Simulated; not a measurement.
# AlN (F-43m) under biaxial strain in the (111) plane, part 2 of 3

Aim: how do the optical modes of AlN (F-43m) shift and split under this strain?

DFT PBE, scalar-relativistic, plane waves, PAW; PAW set soft_1.

So far. Step 3 (Tight relaxation): The forces vanish by symmetry and the pressure is -0.001 GPa, within the tolerances set. The cell now holds 10.67 Å³/atom.

### Step 4. Zone-centre response at rest

The modes at rest are the reference of the series, and the response to a field gives the dielectric tensor and the Born charges.

input.yaml reads:

```yaml
crystal:
  lattice:
    - [0.0, 2.2012582252, 2.2012582252]
    - [2.2012582252, 0.0, 2.2012582252]
    - [2.2012582252, 2.2012582252, 0.0]
  atoms:
    - { symbol: "N", position: [0.25, 0.25, 0.25] }
    - { symbol: Al, position: [0.0, 0.0, 0.0] }
kpoints:
  mp_grid: { grid: [12, 12, 12] }
hamiltonian:
  xc: pbe
  pseudopotentials: { kind: paw, paw: { folder: soft_1 } }
scf:
  occupations: { method: fixed }
output:
  eigenvalues: true
phonons:
  method: dfpt
  dielectric: true
  rigid_motions: translations
```

Launch:

```sh
dft run input.yaml --threads 4 --pin off --max-ram 10240MiB --backend cpu --events-out ev --progress --plain --runs-dir out
```

Numbers of over 12 decimals in the logs are rounded to 6 here.

Log:

```text
[...]
Crystal: 2 atoms, lattice volume = 21.333 Å³
Basis set: ecut = 420 eV, 411 PW (Γ), exchange–correlation on 48×48×48 points (8 copies of the dense FFT grid, shifted against one another)
Bands: 8, of which v1, the nominal top of the filled ones, is band 4 counted from 1 (3 counted from 0)
Symmetry: 24 space group operations
k-points: 280 of 1728 (irreducible under 4 space group operations, time reversal used)
[...]
SCF iter   1: F=—  HF=-925.614721 eV  |F-HF|=—  |Δ(HF+E_count)|=         —  Δρ=1.35e-1  dr2=4.82e0  ethr=3.10e-3  ⟨swp⟩=4.0  Hψ=14503  notcnv=0  defer=40
[...]
SCF iter   8: F=-924.216748 eV  HF=-924.216748 eV  |F-HF|=3.30e-12  |Δ(HF+E_count)|=   3.31e-9  Δρ=2.11e-7  dr2=4.79e-12  ethr=1.25e-12  ⟨swp⟩=6.8  Hψ=12200  notcnv=0
SCF 1 converged in 8 iterations: F = -924.216748 eV  dr2 = 4.79e-12
[...]
NSCF: frozen V_eff on 1 k-points
DFPT response loops at Γ: preconditioner auto → none (the input reference at scf.mixing.eps_inf says where Resta's filter doesn't serve); β = 0.50; Broyden in place of MSR1
SCF converged after 8 iterations
Free energy (F): -924.216748 eV
[...]
Internal energy: -924.216748 eV  (E = F + TS)
E sigma→0 (E₀):  -924.216748 eV
Fermi energy:    6.718830 eV
[...]
--- Band table (eV; the first three rows and the last of 280) ---
[...]
--- Phonons (Γ-DFPT): 2 representative perturbations + reference, on 280 of 1728 k-points (Σ response iterations 6) ---
  k mesh reduced under 4 symmetry operations, with k and −k counted as one. Each operation leaves every solved perturbation unchanged. A smaller set is not considered because the run solves the response to a homogeneous field
  ASR residual: 5.582e-5 → 0.000e0 eV/Å²; symmetrization residual: 7.698e-7 eV/Å²
  ASR residual per site (eV/Å²): 5.58e-5 4.06e-5
  Γ frequencies (cm⁻¹): 0.00 0.00 0.00 635.36 635.36 635.36
  ε∞ (high-frequency dielectric tensor):
        4.623427     0.000000    -0.000000
       -0.000000     4.623427     0.000000
       -0.000000    -0.000000     4.623427
  ε⁰ (static dielectric tensor: ions relaxed, cell fixed):
        8.647665     0.000000     0.000000
       -0.000000     8.647665     0.000000
        0.000000    -0.000000     8.647665
  ε⁰ − ε∞ (ionic part):
        4.024238    -0.000000     0.000000
       -0.000000     4.024238     0.000000
        0.000000     0.000000     4.024238
  softest optical mode at Γ: 635.36 cm⁻¹; the repairs (sum rule, projections) moved no ω² at Γ by more than (1.08 cm⁻¹)²
  Born effective charges Z* (e; rows j = field, columns β = displacement):
    site 0:
        -2.54827    0.00000   -0.00000
        -0.00000   -2.54827   -0.00000
        -0.00000    0.00000   -2.54827
    site 1:
         2.54827   -0.00000    0.00000
         0.00000    2.54827    0.00000
         0.00000    0.00000    2.54827
  Z* charge neutrality: 1.133e-5 e pre-enforcement
  k-mesh period / interband length: 37.4 Å / 1.80 Å = 20.81 at k = (0.0000, 0.0000, 0.0000), direct gap 3.981 eV — 14 or more, which is no proof of convergence
  optical modes at Γ without the LO–TO term, one row a degenerate level:
      ω (cm⁻¹)  modes    IR ((D/Å)²/amu)
        635.36      3            48.7443
  optical modes at Γ + LO–TO along q̂ = [1.0000, 0.0000, 0.0000]:
      ω (cm⁻¹)  modes    IR ((D/Å)²/amu)
        635.36      2            32.4962
        868.93      1            16.2481
  optical modes at Γ + LO–TO along q̂ = [0.0000, 1.0000, 0.0000]:
      ω (cm⁻¹)  modes    IR ((D/Å)²/amu)
        635.36      2            32.4962
        868.93      1            16.2481
  optical modes at Γ + LO–TO along q̂ = [0.0000, 0.0000, 1.0000]:
      ω (cm⁻¹)  modes    IR ((D/Å)²/amu)
        635.36      2            32.4962
        868.93      1            16.2481
```

Run time: 4.6 s. Hardware: 4 threads of Arm Neoverse V2, shared host; peak memory 0.47 GiB.

In the SCF lines HF is the Harris–Foulkes energy and dr2 the Hartree energy of the density residual, in eV; the loop may stop once dr2 is under the threshold and the program's other checks hold. Hψ counts applications of the Hamiltonian.

This step gave:

```
sum-rule residual before enforcement                    : 5.58e-5 eV/Å²
miss of the charge sum rule                             : 1.13e-5 e
point group                                             : -43m
highest optical mode at the zone centre (no LO-TO term) : 635.4 cm⁻¹
lowest optical zone-centre mode                         : 635.4 cm⁻¹
mean high-frequency dielectric constant                 : 4.623
largest Born charge (third of the trace)                : -2.548 e
mean static dielectric constant                         : 8.648
top of the zone-centre spectrum with the field          : 868.9 cm⁻¹
```

Without the LO-TO term. Patterns of degenerate modes are one choice out of their space. Modes at Γ, with each element's share of the kinetic energy:

| mode | frequency (cm⁻¹) | symmetry | N % | Al % |
| --- | --- | --- | --- | --- |
| 1 | 0.0 | acoustic | 34 | 66 |
| 2 | 0.0 | acoustic | 34 | 66 |
| 3 | 0.0 | acoustic | 34 | 66 |
| 4 | 635.4 | T2 | 66 | 34 |
| 5 | 635.4 | T2 | 66 | 34 |
| 6 | 635.4 | T2 | 66 | 34 |

Displacements in mode 4 (635.4 cm⁻¹), the largest set to 1:
```
N1   0.00  1.00 -0.50
Al2  0.00 -0.52  0.26
```

Optical modes at the zone centre, without and with the macroscopic field of the longitudinal modes; each column is sorted by frequency, so a row need not hold one and the same mode. Modes with and without the field, by row:

| rank among optical modes | no field (cm⁻¹) | q along (1, 0, 0) (cm⁻¹) |
| --- | --- | --- |
| 1 | 635.4 | 635.4 |
| 2 | 635.4 | 635.4 |
| 3 | 635.4 | 868.9 |

Born charge (rows field, columns displacement) (e), principal values of the symmetric part by kind of site:

| atom | atoms with these values | low | middle | high | mean |
| --- | --- | --- | --- | --- | --- |
| N1 | 1 | -2.55 | -2.55 | -2.55 | -2.55 |
| Al2 | 1 | 2.55 | 2.55 | 2.55 | 2.55 |

In full for Al2:

```
2.55 0.00 0.00
0.00 2.55 0.00
0.00 0.00 2.55
```

High-frequency dielectric tensor:

```
4.62 0.00 0.00
0.00 4.62 0.00
0.00 0.00 4.62
```

Static dielectric tensor (ions relaxed, fixed cell):

```
8.65 0.00 0.00
0.00 8.65 0.00
0.00 0.00 8.65
```

Transverse modes. Lines of the infrared spectrum (strongest = 100):

| position (cm⁻¹) | label | relative intensity |
| --- | --- | --- |
| 635 | T2 | 100 |

Before it was imposed, the acoustic sum rule was missed by 5.6e-5 eV/Å² and the charge sum rule by 1.1e-5 e. Small misses are needed for a sound result but don't prove that mesh and cutoff are converged. The lowest optical mode is real, 635 cm⁻¹.

### Step 5. Relaxation of a member: biaxial strain of +4 % in the (111) plane

The cell takes a biaxial strain of +4 % in the (111) plane. The strained lengths are held, while the rest of the cell and the atoms relax.

input.yaml, the sections that differ from step 4:

```yaml
crystal:
  lattice:
    - [-0.0734802336, 2.2158283205, 2.2158283205]
    - [2.2158283205, -0.0734802336, 2.2158283205]
    - [2.2158283205, 2.2158283205, -0.0734802336]
  atoms:
    - { symbol: "N", position: [0.2515873473, 0.2515873473, 0.2515873473] }
    - { symbol: Al, position: [-0.0015873473, -0.0015873473, -0.0015873473] }
  conventional_axes: [[-1, 1, 0], [0, -1, 1], [1, 1, 1]]
output:
  forces: true
  stress: true
  eigenvalues: true
relax:
  adjacent_minimum: "off"
  f_tol: 0.001
  max_steps: 60
  cell: { stress_tol: 0.01, fix: [a, b, gamma] }
# kpoints, hamiltonian, scf: as in step 4
# phonons: removed
```

Log:

```text
[...]
Crystal: 2 atoms, lattice volume = 22.841 Å³
Basis set: ecut = 420 eV, 447 PW (Γ), exchange–correlation on 48×48×48 points (8 copies of the dense FFT grid, shifted against one another)
Bands: 8, of which v1, the nominal top of the filled ones, is band 4 counted from 1 (3 counted from 0)
Symmetry: 6 space group operations
[...]
k-points: 189 of 1728 (time reversal used)
[...]
--- Band table (eV; the first three rows and the last of 189) ---
[...]
--- Relaxed structure (5 steps of the walk, 5 accepted, 2 SCFs on fresh bases) ---
[...]
cell:  # Å, volume = 22.7666 Å³
    - [-0.078204, 2.211105, 2.211105]
    - [2.211105, -0.078204, 2.211105]
    - [2.211105, 2.211105, -0.078204]
  atoms:
    - { symbol: N, position: [0.252027, 0.252027, 0.252027] }
    - { symbol: Al, position: [-0.00202697, -0.00202697, -0.00202697] }
[key lines of the parts left out:]
SCF converged after 5 iterations
Free energy (F): -924.123308 eV
Fermi energy:    6.310630 eV
P = ⅓ Tr σ = -10.8891 GPa (-108.891 kbar)
```

Wall time 6.3 s (4 threads); peak memory 0.38 GiB.

The steps of the relaxation:

| step | energy less that of the first step (eV) | largest force component (eV/Å) | pressure (GPa) | volume (Å³) |
| --- | --- | --- | --- | --- |
| 1 | 0.0000 | 0.0294 | -11.33 | 22.84 |
| 2 | -0.0004 | 0.0145 | -10.94 | 22.78 |
| 3 | -0.0005 | 0.0062 | -10.85 | 22.76 |
| 4 | -0.0005 | 0.0002 | -10.88 | 22.77 |
| 5* | -0.0004 | 0.0002 | -10.89 | 22.77 |
| 6 | -0.0004 | 0.0000 | -10.89 | 22.77 |
| 7* | -0.0004 | 0.0000 | -10.89 | 22.77 |

Relaxation steps marked * repeat the geometry before them on a plane-wave basis chosen anew for their cell, so energy and pressure can jump there.

Forces are held to the 6 operations that the run works with; a distortion that breaks them can't arise in this run.

| conventional cell, symmetrised | before | after | change |
| --- | --- | --- | --- |
| a (Å) | 3.238 | 3.238 | +0.0 % |
| b (Å) | 3.238 | 3.238 | +0.0 % |
| c (Å) | 7.549 | 7.524 | -0.3 % |
| volume (Å³/atom) | 11.42 | 11.38 | -0.3 % |

Final coordinates:

```cif
data_structure
_symmetry_space_group_name_H-M 'P 1'
_symmetry_Int_Tables_number 1
_cell_length_a 3.1280
_cell_length_b 3.1280
_cell_length_c 3.1280
_cell_angle_alpha 62.332
_cell_angle_beta 62.332
_cell_angle_gamma 62.332
_cell_volume 22.77
loop_
_atom_site_label
_atom_site_type_symbol
_atom_site_fract_x
_atom_site_fract_y
_atom_site_fract_z
_atom_site_occupancy
N1 N 0.25203 0.25203 0.25203 1
Al2 Al 0.99797 0.99797 0.99797 1
```

Numbers from this step:

```yaml
pressure: -10.89 GPa
gap_on_the_k_mesh: 2.995 eV
volume_per_atom: 11.38 Å³
```

The largest force component left is 0.0015 meV/Å.

### Step 6. Modes of this member: biaxial strain of +4 % in the (111) plane

The zone-centre modes follow for biaxial strain of +4 % in the (111) plane, with the response to a field.

input.yaml, the sections that differ from step 5:

```yaml
crystal:
  lattice:
    - [-0.0782039151, 2.211104639, 2.211104639]
    - [2.211104639, -0.0782039151, 2.211104639]
    - [2.211104639, 2.211104639, -0.0782039151]
  atoms:
    - { symbol: "N", position: [0.2520269684, 0.2520269684, 0.2520269684] }
    - { symbol: Al, position: [-0.0020269684, -0.0020269684, -0.0020269684] }
output:
  eigenvalues: true
phonons:
  method: dfpt
  dielectric: true
  rigid_motions: translations
# kpoints, hamiltonian, scf: as in step 5
# relax: removed
```

Log:

```text
[...]
Crystal: 2 atoms, lattice volume = 22.767 Å³
Basis set: ecut = 420 eV, 447 PW (Γ), exchange–correlation on 48×48×48 points (8 copies of the dense FFT grid, shifted against one another)
Bands: 8, of which v1, the nominal top of the filled ones, is band 4 counted from 1 (3 counted from 0)
Symmetry: 6 space group operations
k-points: 476 of 1728 (irreducible under 2 space group operations, time reversal used)
[...]
SCF iter   1: F=—  HF=-925.396187 eV  |F-HF|=—  |Δ(HF+E_count)|=         —  Δρ=1.25e-1  dr2=4.56e0  ethr=3.10e-3  ⟨swp⟩=4.0  Hψ=24728  notcnv=0  defer=90
[...]
SCF iter   9: F=-924.123308 eV  HF=-924.123308 eV  |F-HF|=7.96e-13  |Δ(HF+E_count)|=  6.90e-11  Δρ=1.40e-7  dr2=2.66e-12  ethr=1.25e-12  ⟨swp⟩=6.1  Hψ=20150  notcnv=0
SCF 1 converged in 9 iterations: F = -924.123308 eV  dr2 = 2.66e-12
[...]
── the response to a field inside a basis, on 12×12×12 k-points: an SCF that follows is theirs, and a resumed run solves both again ──
Bands: 5, of which v1, the nominal top of the filled ones, is band 4 counted from 1 (3 counted from 0)
k-points: 182 of 1728 (time reversal used)
[...]
Eigensolver: Dense (182 Hₖ)
SCF iter   1: F=—  HF=-924.124138 eV  |F-HF|=—  |Δ(HF+E_count)|=         —  Δρ=2.61e-4  dr2=2.01e-6  ethr=1.00e-1
[...]
SCF iter   4: F=-924.124143 eV  HF=-924.124143 eV  |F-HF|=1.48e-9  |Δ(HF+E_count)|=   3.71e-8  Δρ=4.56e-6  dr2=1.30e-9  ethr=3.31e-9
SCF 1 converged in 4 iterations: F = -924.124143 eV  dr2 = 1.30e-9
[...]
SCF converged after 9 iterations
Free energy (F): -924.123308 eV
[...]
Internal energy: -924.123308 eV  (E = F + TS)
E sigma→0 (E₀):  -924.123308 eV
Fermi energy:    6.310631 eV
[...]
--- Band table (eV; the first three rows and the last of 476) ---
[...]
ASR residual: 1.710e-5 → 0.000e0 eV/Å²; symmetrization residual: 1.848e-7 eV/Å²
  ASR residual per site (eV/Å²): 1.71e-5 1.01e-5
  Γ frequencies (cm⁻¹): 0.00 0.00 0.00 556.53 556.53 612.40
  ε∞ (high-frequency dielectric tensor):
        4.804756    -0.064491    -0.064491
       -0.064491     4.804756    -0.064491
       -0.064491    -0.064491     4.804756
  ε⁰ (static dielectric tensor: ions relaxed, cell fixed):
        9.479779    -0.408661    -0.408661
       -0.408661     9.479779    -0.408661
       -0.408661    -0.408661     9.479779
  ε⁰ − ε∞ (ionic part):
        4.675023    -0.344170    -0.344170
       -0.344170     4.675023    -0.344170
       -0.344170    -0.344170     4.675023
[...]
Born effective charges Z* (e; rows j = field, columns β = displacement):
    site 0:
        -2.55867    0.01656    0.01656
         0.01656   -2.55867    0.01656
         0.01656    0.01656   -2.55867
    site 1:
         2.55867   -0.01656   -0.01656
        -0.01656    2.55867   -0.01656
        -0.01656   -0.01656    2.55867
  Z* charge neutrality: 1.010e-3 e pre-enforcement
  solved inside a basis spanned on kpoints, on 12×12×12 k-points, its susceptibility summed on 16×16×16: ε∞ is read to err by 1.3e-2, Z* by 9.2e-3 e (field_mesh: kpoints solves on kpoints); Z* is corrected for what the basis lacks
  optical modes at Γ without the LO–TO term, one row a degenerate level:
      ω (cm⁻¹)  modes    IR ((D/Å)²/amu)
        556.53      2            33.1876
        612.40      1            15.9597
  optical modes at Γ + LO–TO along q̂ = [1.0000, 0.0000, 0.0000]:
      ω (cm⁻¹)  modes    IR ((D/Å)²/amu)
        556.53      1            16.5938
        592.20      1            16.2279
        808.38      1            16.3256
  optical modes at Γ + LO–TO along q̂ = [0.0000, 1.0000, 0.0000]:
      ω (cm⁻¹)  modes    IR ((D/Å)²/amu)
        556.53      1            16.5938
        592.20      1            16.2279
        808.38      1            16.3256
  optical modes at Γ + LO–TO along q̂ = [0.0000, 0.0000, 1.0000]:
      ω (cm⁻¹)  modes    IR ((D/Å)²/amu)
        556.53      1            16.5938
        592.20      1            16.2279
        808.38      1            16.3256
```

Elapsed: 12 s, on 4 threads; peak memory 0.67 GiB; 45 s of CPU time.

This step gave:

```yaml
sum_rule_residual_before_enforcement: 1.71e-5 eV/Å²
miss_of_the_charge_sum_rule: 0.001010 e
estimated_error_of_the_dielectric_tensor: 0.01342
estimated_error_of_the_born_charges: 0.009189 e
point_group: 3m
highest_optical_mode_at_the_zone_centre_no_lo_to_term: 612.4 cm⁻¹
lowest_optical_zone_centre_mode: 556.5 cm⁻¹
mean_high_frequency_dielectric_constant: 4.805
largest_born_charge_third_of_the_trace: -2.559 e
mean_static_dielectric_constant: 9.480
top_of_the_zone_centre_spectrum_with_the_field: 808.4 cm⁻¹
```

Without the LO-TO term. Patterns of degenerate modes are one choice out of their space. Modes at Γ, with each element's share of the kinetic energy:

| mode | frequency (cm⁻¹) | symmetry | N % | Al % |
| --- | --- | --- | --- | --- |
| 1 | 0.0 | acoustic | 34 | 66 |
| 2 | 0.0 | acoustic | 34 | 66 |
| 3 | 0.0 | acoustic | 34 | 66 |
| 4 | 556.5 | E | 66 | 34 |
| 5 | 556.5 | E | 66 | 34 |
| 6 | 612.4 | A1 | 66 | 34 |

Displacements in mode 5 (556.5 cm⁻¹), the largest set to 1:
```
N1  -0.70  1.00 -0.30
Al2  0.37 -0.52  0.15
```

Displacements in mode 6 (612.4 cm⁻¹), the largest set to 1:
```
N1   1.00  1.00  1.00
Al2 -0.52 -0.52 -0.52
```

Transverse modes. Lines of the infrared spectrum (strongest = 100):

| position (cm⁻¹) | label | relative intensity |
| --- | --- | --- |
| 556 | E | 100 |
| 612 | A1 | 48 |

Without the LO-TO term the lowest optical mode is real, 557 cm⁻¹, and the highest lies at 612.4 cm⁻¹.

Between step 4 and this run (strain 4 %) the value for the mean static dielectric tensor (ions relaxed, fixed cell) moves from 8.65 to 9.48 (+10 %).

### Step 7. Relaxation of a member: biaxial strain of -4 % in the (111) plane

The cell takes a biaxial strain of -4 % in the (111) plane. The strained lengths are held, while the rest of the cell and the atoms relax.

input.yaml, the sections that differ from step 6:

```yaml
crystal:
  lattice:
    - [0.0742782317, 2.1874861278, 2.1874861278]
    - [2.1874861278, 0.0742782317, 2.1874861278]
    - [2.1874861278, 2.1874861278, 0.0742782317]
  atoms:
    - { symbol: "N", position: [0.2480198741, 0.2480198741, 0.2480198741] }
    - { symbol: Al, position: [0.0019801259, 0.0019801259, 0.0019801259] }
  conventional_axes: [[-1, 1, 0], [0, -1, 1], [1, 1, 1]]
output:
  forces: true
  stress: true
  eigenvalues: true
relax:
  adjacent_minimum: "off"
  f_tol: 0.001
  max_steps: 60
  cell: { stress_tol: 0.01, fix: [a, b, gamma] }
# kpoints, hamiltonian, scf: as in step 6
# phonons: removed
```

Log:

```text
[...]
Crystal: 2 atoms, lattice volume = 19.869 Å³
Basis set: ecut = 420 eV, 381 PW (Γ), exchange–correlation on 48×48×48 points (8 copies of the dense FFT grid, shifted against one another)
Bands: 8, of which v1, the nominal top of the filled ones, is band 4 counted from 1 (3 counted from 0)
Symmetry: 6 space group operations
[...]
k-points: 189 of 1728 (time reversal used)
[...]
--- Band table (eV; the first three rows and the last of 189) ---
[...]
--- Relaxed structure (5 steps of the walk, 5 accepted, 2 SCFs on fresh bases) ---
[...]
cell:  # Å, volume = 19.9401 Å³
    - [0.079604, 2.192812, 2.192812]
    - [2.192812, 0.079604, 2.192812]
    - [2.192812, 2.192812, 0.079604]
  atoms:
    - { symbol: N, position: [0.247282, 0.247282, 0.247282] }
    - { symbol: Al, position: [0.00271757, 0.00271757, 0.00271757] }
[key lines of the parts left out:]
SCF converged after 5 iterations
Free energy (F): -924.105802 eV
Fermi energy:    7.632851 eV
P = ⅓ Tr σ = 14.8442 GPa (148.442 kbar)
```

The job ended after 5.8 s (4 threads; peak memory 0.37 GiB).

The steps of the relaxation:

| step | energy less that of the first step (eV) | largest force component (eV/Å) | pressure (GPa) | volume (Å³) |
| --- | --- | --- | --- | --- |
| 1 | 0.0000 | 0.0844 | 15.89 | 19.87 |
| 2 | -0.0007 | 0.0568 | 15.21 | 19.92 |
| 3 | -0.0010 | 0.0013 | 14.84 | 19.94 |
| 4 | -0.0010 | 0.0001 | 14.84 | 19.94 |
| 5* | -0.0011 | 0.0002 | 14.85 | 19.94 |
| 6 | -0.0011 | 0.0000 | 14.84 | 19.94 |
| 7* | -0.0011 | 0.0000 | 14.84 | 19.94 |

Relaxation steps marked * repeat the geometry before them on a plane-wave basis chosen anew for their cell, so energy and pressure can jump there.

The run keeps the 6 symmetry operations that it works with, so distortions that break them were not tested.

| conventional cell, symmetrised | before | after | change |
| --- | --- | --- | --- |
| a (Å) | 2.989 | 2.989 | -0.0 % |
| b (Å) | 2.989 | 2.989 | -0.0 % |
| c (Å) | 7.706 | 7.734 | +0.4 % |
| volume (Å³/atom) | 9.93 | 9.97 | +0.4 % |

Final coordinates:

```
N Al
1.0
     0.07960    2.19281    2.19281
     2.19281    0.07960    2.19281
     2.19281    2.19281    0.07960
N Al
1 1
Direct
  0.24728 0.24728 0.24728
  0.00272 0.00272 0.00272
```

This step gave:

```
pressure          : 14.84 GPa
gap on the k-mesh : 3.100 eV
volume per atom   : 9.970 Å³
```

The largest force component left is 0.012 meV/Å.

(Part 2 of 3 ends here.)

[Logs are printed without paths, hosts, clocks, repeated set-up lines and the standing remarks that a program may print on its own settings, such as how far it seeks lower states.]

[Hosts, paths, dates, database ids (printed as entryN), source tags and the programs' standing remarks are cut or masked in the printed files.]
